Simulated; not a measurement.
## Sc2Si2O7 (C2/m): Al_Si, q = 0

Aim: the structure, spin and electronic states of Al_Si in Sc2Si2O7 (C2/m) with charge 0. The model is a cell of 88 host atoms with 1 Si taken out and 1 Al put in.

Method: plane-wave PAW DFT, LDA; relaxation and single points of a defect supercell.

### 1. Set-up

The cell holds 88 atoms: 16 Sc, 15 Si, 1 Al and 56 O. Its edges and angles: a = 10.567 Å, b = 10.567 Å, c = 9.316 Å, α = 97.6°, β = 97.6°, γ = 105.2°. It derives from Sc2Si2O7 (space group C2/m). Nearest the centre at fractional (0.386, 0.386, 0.296): Al4 at 0.00 Å, O75 at 1.61 Å, O10 at 1.63 Å, O8 at 1.63 Å, O5 at 1.63 Å, O11 at 2.61 Å, Si69 at 3.21 Å, Sc12 at 3.27 Å.

Screening for the image-charge correction: ε∞ = principal values (3.42, 3.62, 3.74), ε0 = principal values (8.95, 9.65, 11.81), computed on the host (DFPT, LDA).

The cell's shortest repeat is 9.3 Å.

Spin is on, and the cell's moment is fixed at 1 μB.

### 2. Relaxation, LDA

Each atom starts 0.03 Å or so off its site in a random direction: a symmetric start keeps its symmetry, and would miss off-centre moves and Jahn–Teller distortions. Forces are taken at one point at (¼, ¼, ¼). The electron count is odd, so at least one spin is unpaired; this run locks the moment at 1 μB.

The input, q0_M1.relax/input.yaml:

```yaml
crystal:
  lattice:
    - [6.41819359, -8.39483056, 0.00504041]
    - [6.41819359, 8.39483056, 0.00504041]
    - [-2.02838992, 0.0, 9.09298977]
  atoms:
    - { symbol: Sc, position: [0.15449492, 0.34550508, 0.0] }
    - { symbol: Sc, position: [0.34550508, 0.15449492, 0.0] }
    - { symbol: Si, position: [0.11355709, 0.11355709, 0.20410153] }
    - { symbol: Al, position: [0.38644291, 0.38644291, 0.29589847] }
    - { symbol: O, position: [0.46106211, 0.30161347, 0.39373069] }
    - { symbol: O, position: [0.19838653, 0.03893789, 0.10626931] }
    - { symbol: O, position: [0.03893789, 0.19838653, 0.10626931] }
    - { symbol: O, position: [0.30161347, 0.46106211, 0.39373069] }
    - { symbol: O, position: [0.0, 0.0, 0.25] }
    - { symbol: O, position: [0.30112085, 0.30112085, 0.13894627] }
    - { symbol: O, position: [0.19887915, 0.19887915, 0.36105373] }
    - { symbol: Sc, position: [0.15449492, 0.34550508, 0.5] }
    - { symbol: Sc, position: [0.34550508, 0.15449492, 0.5] }
    - { symbol: Si, position: [0.11355709, 0.11355709, 0.70410153] }
    - { symbol: Si, position: [0.38644291, 0.38644291, 0.79589847] }
    - { symbol: O, position: [0.46106211, 0.30161347, 0.89373069] }
    - { symbol: O, position: [0.19838653, 0.03893789, 0.60626931] }
    - { symbol: O, position: [0.03893789, 0.19838653, 0.60626931] }
    - { symbol: O, position: [0.30161347, 0.46106211, 0.89373069] }
    - { symbol: O, position: [0.0, 0.0, 0.75] }
    - { symbol: O, position: [0.30112085, 0.30112085, 0.63894627] }
    - { symbol: O, position: [0.19887915, 0.19887915, 0.86105373] }
    - { symbol: Sc, position: [0.15449492, 0.84550508, 0.0] }
    - { symbol: Sc, position: [0.34550508, 0.65449492, 0.0] }
    - { symbol: Si, position: [0.11355709, 0.61355709, 0.20410153] }
    - { symbol: Si, position: [0.38644291, 0.88644291, 0.29589847] }
    - { symbol: O, position: [0.46106211, 0.80161347, 0.39373069] }
    - { symbol: O, position: [0.19838653, 0.53893789, 0.10626931] }
    - { symbol: O, position: [0.03893789, 0.69838653, 0.10626931] }
    - { symbol: O, position: [0.30161347, 0.96106211, 0.39373069] }
    - { symbol: O, position: [0.0, 0.5, 0.25] }
    - { symbol: O, position: [0.30112085, 0.80112085, 0.13894627] }
    - { symbol: O, position: [0.19887915, 0.69887915, 0.36105373] }
    - { symbol: Sc, position: [0.15449492, 0.84550508, 0.5] }
    - { symbol: Sc, position: [0.34550508, 0.65449492, 0.5] }
    - { symbol: Si, position: [0.11355709, 0.61355709, 0.70410153] }
    - { symbol: Si, position: [0.38644291, 0.88644291, 0.79589847] }
    - { symbol: O, position: [0.46106211, 0.80161347, 0.89373069] }
    - { symbol: O, position: [0.19838653, 0.53893789, 0.60626931] }
    - { symbol: O, position: [0.03893789, 0.69838653, 0.60626931] }
    - { symbol: O, position: [0.30161347, 0.96106211, 0.89373069] }
    - { symbol: O, position: [0.0, 0.5, 0.75] }
    - { symbol: O, position: [0.30112085, 0.80112085, 0.63894627] }
    - { symbol: O, position: [0.19887915, 0.69887915, 0.86105373] }
    - { symbol: Sc, position: [0.65449492, 0.34550508, 0.0] }
    - { symbol: Sc, position: [0.84550508, 0.15449492, 0.0] }
    - { symbol: Si, position: [0.61355709, 0.11355709, 0.20410153] }
    - { symbol: Si, position: [0.88644291, 0.38644291, 0.29589847] }
    - { symbol: O, position: [0.96106211, 0.30161347, 0.39373069] }
    - { symbol: O, position: [0.69838653, 0.03893789, 0.10626931] }
    - { symbol: O, position: [0.53893789, 0.19838653, 0.10626931] }
    - { symbol: O, position: [0.80161347, 0.46106211, 0.39373069] }
    - { symbol: O, position: [0.5, 0.0, 0.25] }
    - { symbol: O, position: [0.80112085, 0.30112085, 0.13894627] }
    - { symbol: O, position: [0.69887915, 0.19887915, 0.36105373] }
    - { symbol: Sc, position: [0.65449492, 0.34550508, 0.5] }
    - { symbol: Sc, position: [0.84550508, 0.15449492, 0.5] }
    - { symbol: Si, position: [0.61355709, 0.11355709, 0.70410153] }
    - { symbol: Si, position: [0.88644291, 0.38644291, 0.79589847] }
    - { symbol: O, position: [0.96106211, 0.30161347, 0.89373069] }
    - { symbol: O, position: [0.69838653, 0.03893789, 0.60626931] }
    - { symbol: O, position: [0.53893789, 0.19838653, 0.60626931] }
    - { symbol: O, position: [0.80161347, 0.46106211, 0.89373069] }
    - { symbol: O, position: [0.5, 0.0, 0.75] }
    - { symbol: O, position: [0.80112085, 0.30112085, 0.63894627] }
    - { symbol: O, position: [0.69887915, 0.19887915, 0.86105373] }
    - { symbol: Sc, position: [0.65449492, 0.84550508, 0.0] }
    - { symbol: Sc, position: [0.84550508, 0.65449492, 0.0] }
    - { symbol: Si, position: [0.61355709, 0.61355709, 0.20410153] }
    - { symbol: Si, position: [0.88644291, 0.88644291, 0.29589847] }
    - { symbol: O, position: [0.96106211, 0.80161347, 0.39373069] }
    - { symbol: O, position: [0.69838653, 0.53893789, 0.10626931] }
    - { symbol: O, position: [0.53893789, 0.69838653, 0.10626931] }
    - { symbol: O, position: [0.80161347, 0.96106211, 0.39373069] }
    - { symbol: O, position: [0.5, 0.5, 0.25] }
    - { symbol: O, position: [0.80112085, 0.80112085, 0.13894627] }
    - { symbol: O, position: [0.69887915, 0.69887915, 0.36105373] }
    - { symbol: Sc, position: [0.65449492, 0.84550508, 0.5] }
    - { symbol: Sc, position: [0.84550508, 0.65449492, 0.5] }
    - { symbol: Si, position: [0.61355709, 0.61355709, 0.70410153] }
    - { symbol: Si, position: [0.88644291, 0.88644291, 0.79589847] }
    - { symbol: O, position: [0.96106211, 0.80161347, 0.89373069] }
    - { symbol: O, position: [0.69838653, 0.53893789, 0.60626931] }
    - { symbol: O, position: [0.53893789, 0.69838653, 0.60626931] }
    - { symbol: O, position: [0.80161347, 0.96106211, 0.89373069] }
    - { symbol: O, position: [0.5, 0.5, 0.75] }
    - { symbol: O, position: [0.80112085, 0.80112085, 0.63894627] }
    - { symbol: O, position: [0.69887915, 0.69887915, 0.86105373] }
  host:
    repeats: [2, 2, 2]
    atoms:
      - { symbol: Sc, position: [0.30898984, 0.69101016, 0.0] }
      - { symbol: Sc, position: [0.69101016, 0.30898984, 0.0] }
      # ... 9 more atoms of the perfect host
basis:
  ecutwfc: 420
  xc_grid: 2
hamiltonian:
  xc: lda
kpoints:
  mp_grid: { grid: [1, 1, 1], shift: [0.25, 0.25, 0.25] }
magnetization:
  spin_polarized: true
  initial_magnetization: 1
  spin_locking: { lock_magnetization: hard }
scf:
  occupations: { method: fixed }
  max_iter: 100
output:
  forces: true
  charged_corrections:
    epsilon: [[3.73, 0.0, 0.05], [0.0, 3.62, 0.0], [0.05, 0.0, 3.43]]
    static_epsilon: [[11.7, 0.0, -0.56], [0.0, 9.65, 0.0], [-0.56, 0.0, 9.06]]
    defect_position: [0.388141, 0.388141, 0.295989]
relax:
  f_tol: 0.03
  max_steps: 80
  random_displacement: { amplitude: 0.03, seed: 6624 }
checkpoint:
  write: "../q0_M1.relax.run"
  compress: false
  write_wavefunctions: true
  write_every: 100000
```

Started as:

```sh
$ dft run input.yaml --threads 4 --pin off --max-ram 6594MiB --backend cpu --events-out ev --progress --plain --runs-dir out
```

Numbers of over 12 decimals in the logs are rounded to 6 here.

What it wrote:

```text
[... repeated set-up lines and file paths are left out, and long positions are rounded to six places ...]
Engine: dft, aarch64-unknown-linux-gnu
Pseudopotentials: kind: paw
Pseudopotential: Sc, paw, valence charge 11, recommended cutoff 420 eV (normal), Sc.paw
Pseudopotential: Si, paw, valence charge 4, recommended cutoff 420 eV (normal), Si.paw
Pseudopotential: Al, paw, valence charge 3, recommended cutoff 420 eV (normal), Al.paw
Pseudopotential: O, paw, valence charge 6, recommended cutoff 420 eV (normal), O.paw
Functional definition: SPW92
  exchange = slater_x
  correlation = pw_c
Crystal: 88 atoms, lattice volume = 980.026 Å³
Basis set: ecut = 420 eV, 19163 PW (Γ), exchange–correlation on 144×144×128 points (8 copies of the dense FFT grid, shifted against one another)
Bands: 376, of which v1, the nominal top of the filled ones, is band 288 counted from 1 (287 counted from 0)
Symmetry: 1 space group operations
k-points: 1
Non-local potential: Sc, projectors of the file, l = 0: 3, l = 1: 2, l = 2: 3, l = 3: 1
Non-local potential: Si, projectors of the file, l = 0: 2, l = 1: 2, l = 2: 2
Non-local potential: Al, projectors of the file, l = 0: 2, l = 1: 2, l = 2: 1
Non-local potential: O, projectors of the file, l = 0: 2, l = 1: 2, l = 2: 1
PAW form: soft (Blöchl's): semilocal exchange-correlation on the pseudo side does not see the compensation charge
PAW frozen core: Sc, regenerated for the run's functional, and the local potential with it (the file was generated under x = pbe(κ = 0.804, μ = 0.219515), c = pbe(β = 0.066725))
PAW frozen core: Si, regenerated for the run's functional, and the local potential with it (the file was generated under x = pbe(κ = 0.804, μ = 0.219515), c = pbe(β = 0.066725))
PAW frozen core: Al, regenerated for the run's functional, and the local potential with it (the file was generated under x = pbe(κ = 0.804, μ = 0.219515), c = pbe(β = 0.066725))
PAW frozen core: O, regenerated for the run's functional, and the local potential with it (the file was generated under x = pbe(κ = 0.804, μ = 0.219515), c = pbe(β = 0.066725))
PAW one-centre angular grid: Sc, 590 points (default); XC on 64 Gauss nodes
PAW one-centre angular grid: Si, 110 points (default); XC on 64 Gauss nodes
PAW one-centre angular grid: Al, 110 points (default); XC on 64 Gauss nodes
PAW one-centre angular grid: O, 110 points (default); XC on 64 Gauss nodes
Initial density: superposition of atomic densities (chi_scale 0.1, normalization cell, long waves kept (reshape's long-wave potential 0.04 eV rms))
Starting moments: Σ|m| = 1 μB on 88 of 88 sites
Initial wavefunctions: pseudopotential atomic-orbital guess
Functional: x = slater, c = lda
SCF iter   1: F=—  HF=-74339.953650 eV  |F-HF|=—  |Δ(HF+E_count)|=         —  Δρ=4.54e-2 (↑4.32e-2 ↓4.54e-2)  dr2=1.09e2  dr2_m=4.95e-1  M=1.000 μB ∫|m|=1.044 μB  β_m=0.30  ethr=3.10e-3  ⟨swp⟩=4.0  Hψ=2250  notcnv=0  defer=164
preconditioner: auto → Resta (q_TF=auto, 2.496 Å⁻¹)  ε∞=5.7  [insulator: Δε(μ)=0.092 eV  Ē_g=11.531 eV  n_scr=254 (ndim 8)  ℏωp=25.1 eV  f_vac=0.000  ε∞_Penn≈5.7]
spin=Collinear: Resta preconditioning applied to the charge; magnetization (m = ρ↑ − ρ↓) channel mixes plain (no charge-response kernel on spin).
SCF iter   2: F=—  HF=-74320.020386 eV  |F-HF|=—  |Δ(HF+E_count)|=    1.99e1  Δρ=3.12e-2 (↑2.76e-2 ↓3.12e-2)  dr2=4.84e1  dr2_m=4.97e-1  M=1.000 μB ∫|m|=1.078 μB  β_m=0.50  ethr=3.10e-3  ⟨swp⟩=2.0  Hψ=1124  notcnv=0  defer=164
SCF iter   3: F=—  HF=-74309.340241 eV  |F-HF|=—  |Δ(HF+E_count)|=    1.07e1  Δρ=3.14e-2 (↑1.50e-2 ↓3.14e-2)  dr2=2.25e1  dr2_m=1.04e0  M=1.000 μB ∫|m|=1.158 μB  β_m=0.44  ethr=3.10e-3  ⟨swp⟩=4.0  Hψ=1163  notcnv=0  defer=170
SCF iter   4: F=—  HF=-74305.671602 eV  |F-HF|=—  |Δ(HF+E_count)|=    3.67e0  Δρ=1.74e-2 (↑6.56e-3 ↓1.74e-2)  dr2=4.53e0  dr2_m=5.19e-1  M=1.000 μB ∫|m|=1.139 μB  β_m=0.59  ethr=3.10e-3  ⟨swp⟩=2.0  Hψ=1224  notcnv=0  defer=168
SCF iter   5: F=—  HF=-74305.502985 eV  |F-HF|=—  |Δ(HF+E_count)|=   1.69e-1  Δρ=1.33e-2 (↑6.05e-3 ↓1.33e-2)  dr2=3.34e0  dr2_m=2.36e-1  M=1.000 μB ∫|m|=1.119 μB  β_m=0.53  ethr=7.87e-4  ⟨swp⟩=2.5  Hψ=1213  notcnv=0  defer=168
SCF iter   6: F=—  HF=-74305.064000 eV  |F-HF|=—  |Δ(HF+E_count)|=   4.39e-1  Δρ=8.24e-3 (↑3.32e-3 ↓8.24e-3)  dr2=1.49e0  dr2_m=1.11e-1  M=1.000 μB ∫|m|=1.128 μB  β_m=0.52  ethr=5.81e-4  ⟨swp⟩=2.0  Hψ=1160  notcnv=0  defer=170
SCF iter   7: F=—  HF=-74304.978228 eV  |F-HF|=—  |Δ(HF+E_count)|=   8.58e-2  Δρ=7.83e-3 (↑1.75e-3 ↓7.83e-3)  dr2=9.11e-1  dr2_m=1.26e-1  M=1.000 μB ∫|m|=1.127 μB  β_m=0.50  ethr=2.60e-4  ⟨swp⟩=3.0  Hψ=935  notcnv=0  defer=173
SCF iter   8: F=—  HF=-74304.909617 eV  |F-HF|=—  |Δ(HF+E_count)|=   6.86e-2  Δρ=4.18e-3 (↑6.87e-4 ↓4.18e-3)  dr2=2.52e-1  dr2_m=3.85e-2  M=1.000 μB ∫|m|=1.113 μB  β_m=0.66  ethr=1.58e-4  ⟨swp⟩=2.0  Hψ=590  notcnv=0  defer=173
SCF iter   9: F=—  HF=-74304.981470 eV  |F-HF|=—  |Δ(HF+E_count)|=   7.19e-2  Δρ=1.20e-2 (↑6.78e-4 ↓1.20e-2)  dr2=1.92e0  dr2_m=3.14e-1  M=1.000 μB ∫|m|=1.157 μB  β_m=0.46  ethr=4.38e-5  ⟨swp⟩=3.0  Hψ=933  notcnv=0  defer=173  recentre
[...]
relax step   2: F+E_penalty+E_count = -74305.99769349 eV  Δ(F+E_penalty+E_count) = -1.096e0 eV  max|allowed force component| = 2.646e0 eV/Å  Δτ_max = 0.0542 Å  (44 SCF iters, dr2 threshold 1.00e-4 eV, accepted)
relax step   3: F+E_penalty+E_count = -74306.51002031 eV  Δ(F+E_penalty+E_count) = -5.123e-1 eV  max|allowed force component| = 7.656e-1 eV/Å  Δτ_max = 0.1562 Å  (9 SCF iters, dr2 threshold 1.00e-4 eV, accepted)
relax step   4: F+E_penalty+E_count = -74306.39477651 eV  Δ(F+E_penalty+E_count) = +1.152e-1 eV  max|allowed force component| = 1.117e0 eV/Å  Δτ_max = 0.2000 Å  (10 SCF iters, dr2 threshold 4.91e-5 eV, rejected (line search))
relax step   5: F+E_penalty+E_count = -74306.67093554 eV  Δ(F+E_penalty+E_count) = -1.609e-1 eV  max|allowed force component| = 1.476e-1 eV/Å  Δτ_max = 0.1000 Å  (14 SCF iters, accepted)
relax step   6: F+E_penalty+E_count = -74306.62072329 eV  Δ(F+E_penalty+E_count) = +5.021e-2 eV  max|allowed force component| = 3.479e-1 eV/Å  Δτ_max = 0.1000 Å  (10 SCF iters, dr2 threshold 1.36e-6 eV, rejected (line search))
relax step   7: F+E_penalty+E_count = -74306.67849123 eV  Δ(F+E_penalty+E_count) = -7.556e-3 eV  max|allowed force component| = 1.598e-1 eV/Å  Δτ_max = 0.0500 Å  (11 SCF iters, accepted)
relax step   8: F+E_penalty+E_count = -74306.67986412 eV  Δ(F+E_penalty+E_count) = -1.373e-3 eV  max|allowed force component| = 2.037e-1 eV/Å  Δτ_max = 0.0318 Å  (10 SCF iters, dr2 threshold 1.60e-6 eV, accepted)
relax step   9: F+E_penalty+E_count = -74306.68804596 eV  Δ(F+E_penalty+E_count) = -8.182e-3 eV  max|allowed force component| = 3.057e-2 eV/Å  Δτ_max = 0.0146 Å  (7 SCF iters, dr2 threshold 4.15e-5 eV, accepted)
relax step  10: F+E_penalty+E_count = -74306.68804643 eV  Δ(F+E_penalty+E_count) = -4.714e-7 eV  max|allowed force component| = 3.056e-2 eV/Å  Δτ_max = 0.0000 Å  (5 SCF iters, accepted)
[...]
relax step  11: F+E_penalty+E_count = -74306.68837079 eV  Δ(F+E_penalty+E_count) = -3.244e-4 eV  max|allowed force component| = 2.345e-2 eV/Å  Δτ_max = 0.0047 Å  (9 SCF iters, accepted)
NSCF: frozen V_eff on 1 k-points
the band table was solved once a step of the walk had ended and its energy, with any forces and stress, was formed, with the checks that follow a solve (3217 applications of the Hamiltonian). They found nothing against the state; [...]
SCF converged after 9 iterations
Stability checked in part: among states of this total moment the steps that led to this state did not find it unstable. No probe was made; neither looks for a lower state of another moment (fixed_total_moment; see scf.lower_state_search)
Magnetization: 1.0000 μB (288.0000 up, 287.0000 down)
Absolute magnetization: 1.1018 μB (∫|ρ↑−ρ↓|, with the PAW one-centre terms)
Spin contamination: 0.0018 ħ² per cell (⟨S²⟩ above its minimum at these occupations)
Per-site moments (μB) at R_I (Å): [(-0.00296715, 0.841182), (-0.00296828, 0.841192), (-0.000269566, 0.663932), [... 85 left out ...]
Free energy (F): -74306.688371 eV
Harris-Foulkes:  -74306.688371 eV  (|F-HF|=4.51e-10)
Internal energy: -74306.688371 eV  (E = F + TS)
E sigma→0 (E₀):  -74306.688371 eV
Fermi energy:    6.117595 (↑ 6.116680, ↓ 6.117595) eV
--- Per-component energies (eV) ---
  E_band       = -3195.690015
  E_kinetic    = 14835.228655
  E_local      = -35836.434360  (includes V_loc(G=0)·N_el)
  E_nonlocal   = 4498.289971
  E_hartree    = 12704.139138
  E_xc         = -6645.644394
  E_vxc        = -8112.315749  (∫ρ·V_xc dr)
  E_paw        = -30551.719678  (= ΣΔE_a)
  E_vpaw       = -3988.881900  (= ΣTr[D̂ρ^β])
  E_aug_tail   = 0.145313  (compensation charges beyond the density's cutoff)
  E_ewald      = -33322.320061
  E_core_change = 11.627045  (= ΣΔE_core)
  E_smearing   = -0.000000  (= −TS)
  E_closure    = 0.000000  (closes the sum)
  Σ components = -74306.688371   (vs F -74306.688371, Δ=0.00e0)
--- Forces (eV/Å), atoms counted from 1 ---
  atom   1  Sc    -0.00713349     0.00370332    -0.00362173
  atom   2  Sc    -0.00661715    -0.00302362    -0.00437455
  [... 1 atom left out ...]
  atom   4  Al    -0.02221553    -0.00743009     0.02344677
  atom   5  O     -0.00139881     0.02088456    -0.01586021
  [... 2 atoms left out ...]
  atom   8  O     -0.00120325    -0.01302620    -0.01015533
  [... 1 atom left out ...]
  atom  10  O      0.01248229    -0.00093505     0.00134364
  atom  11  O      0.00564079     0.00166491    -0.00713339
  atom  12  Sc     0.00920913     0.00439673    -0.00327298
  atom  13  Sc     0.01646074    -0.00607645    -0.00339343
  [... 37 atoms left out ...]
  atom  51  O     -0.00180431     0.00008571     0.00013311
  [... 17 atoms left out ...]
  atom  69  Si     0.01742199    -0.00277168     0.00004842
  [... 5 atoms left out ...]
  atom  75  O     -0.01657789    -0.00004862     0.00290448
  [... 13 atoms left out ...]
  max |Σ_I F_I| component: 1.13e-5 eV/Å
--- Band table (eV) ---
  k-point 0 ↑: bands = ["-40.4907", "-40.4738", "-40.4631", "-40.4503", [... 368 left out ...] "14.9579", "15.0911", "15.1379", "15.2917"]
  k-point 0 ↓: bands = ["-40.4908", "-40.4739", "-40.4641", "-40.4504", [... 368 left out ...] "14.9647", "15.1092", "15.1409", "15.3029"]
--- Relaxed structure (11 steps of the walk, 9 accepted, 0 SCFs on fresh bases) ---
  F+E_penalty+E_count = -74306.68837079 eV   max|allowed force component| = 2.345e-2 eV/Å
  atoms:
    - { symbol: Sc, position: [0.154446, 0.347359, -0.006476] }
    - { symbol: Sc, position: [0.347224, 0.154514, -0.006464] }
    [... 1 atom left out ...]
    - { symbol: Al, position: [0.375831, 0.375972, 0.304541] }
    - { symbol: O, position: [0.468814, 0.293223, 0.402038] }
    [... 2 atoms left out ...]
    - { symbol: O, position: [0.293047, 0.468906, 0.401978] }
    [... 1 atom left out ...]
    - { symbol: O, position: [0.301130, 0.301245, 0.124384] }
    - { symbol: O, position: [0.211159, 0.211253, 0.353109] }
    - { symbol: Sc, position: [0.156160, 0.352115, 0.501805] }
    - { symbol: Sc, position: [0.351972, 0.156269, 0.501814] }
    [... 37 atoms left out ...]
    - { symbol: O, position: [0.539258, 0.196850, 0.104542] }
    [... 17 atoms left out ...]
    - { symbol: Si, position: [0.609759, 0.609902, 0.199856] }
    [... 5 atoms left out ...]
    - { symbol: O, position: [0.495089, 0.495248, 0.242081] }
    [... 13 atoms left out ...]
```

It took 11 min on 4 threads of Arm Neoverse V2, shared host; peak memory 3.9 GiB.

Relaxation path:

| step | energy less that of the first step (eV) | largest force component (eV/Å) |
| --- | --- | --- |
| 1 | 0.0000 | 4.8189 |
| 2 | -1.0957 | 2.6461 |
| 3 | -1.6080 | 0.7656 |
| 4 | -1.4927 | 1.1171 |
| 5 | -1.7689 | 0.1476 |
| 6 | -1.7187 | 0.3479 |
| 7 | -1.7764 | 0.1598 |
| 8 | -1.7778 | 0.2037 |
| 9 | -1.7860 | 0.0306 |
| 10 | -1.7860 | 0.0306 |
| 11 | -1.7863 | 0.0234 |

Relaxation steps 4, 6 were tried and not accepted.

The atoms that moved most (Å, from the sites as typed, ahead of the random displacement, the mean shift of all atoms taken out):

| atom | dx | dy | dz | length |
| --- | --- | --- | --- | --- |
| O11 | 0.169 | 0.000 | -0.072 | 0.184 |
| Al4 | -0.158 | 0.000 | 0.078 | 0.177 |
| O8 | -0.027 | 0.137 | 0.075 | 0.158 |
| O5 | -0.026 | -0.137 | 0.075 | 0.158 |
| O10 | 0.025 | 0.000 | -0.133 | 0.135 |
| O9 | 0.061 | 0.000 | 0.102 | 0.119 |
| O75 | -0.051 | 0.000 | -0.072 | 0.089 |
| O77 | -0.087 | 0.000 | -0.011 | 0.088 |

The largest force component ends at 0.0234 eV/Å, within the tolerance of 0.03 eV/Å. The energy fell by 1.79 eV, counted from the randomly displaced start.

Neighbours of Al4 at the end:

| atom | distance (Å) |
| --- | --- |
| O8 | 1.726 |
| O5 | 1.726 |
| O10 | 1.743 |
| O75 | 1.752 |
| O11 | 2.256 |
| Sc12 | 3.126 |
| Sc13 | 3.126 |
| Si3 | 3.253 |

(Continued in part 2 of 2.)

[Logs are printed without paths, hosts, clocks, repeated set-up lines and the standing remarks that a program may print on its own settings, such as how far it seeks lower states.]

[Hosts, paths, dates, database ids (printed as entryN), source tags and the programs' standing remarks are cut or masked in the printed files.]

[A defect's name tells the site on which it was built; relaxed atoms can leave that site.]

[For some hosts the program warned that the k-mesh of the response run may be too coarse for force constants and the static dielectric constant; such warnings are not shown here.]
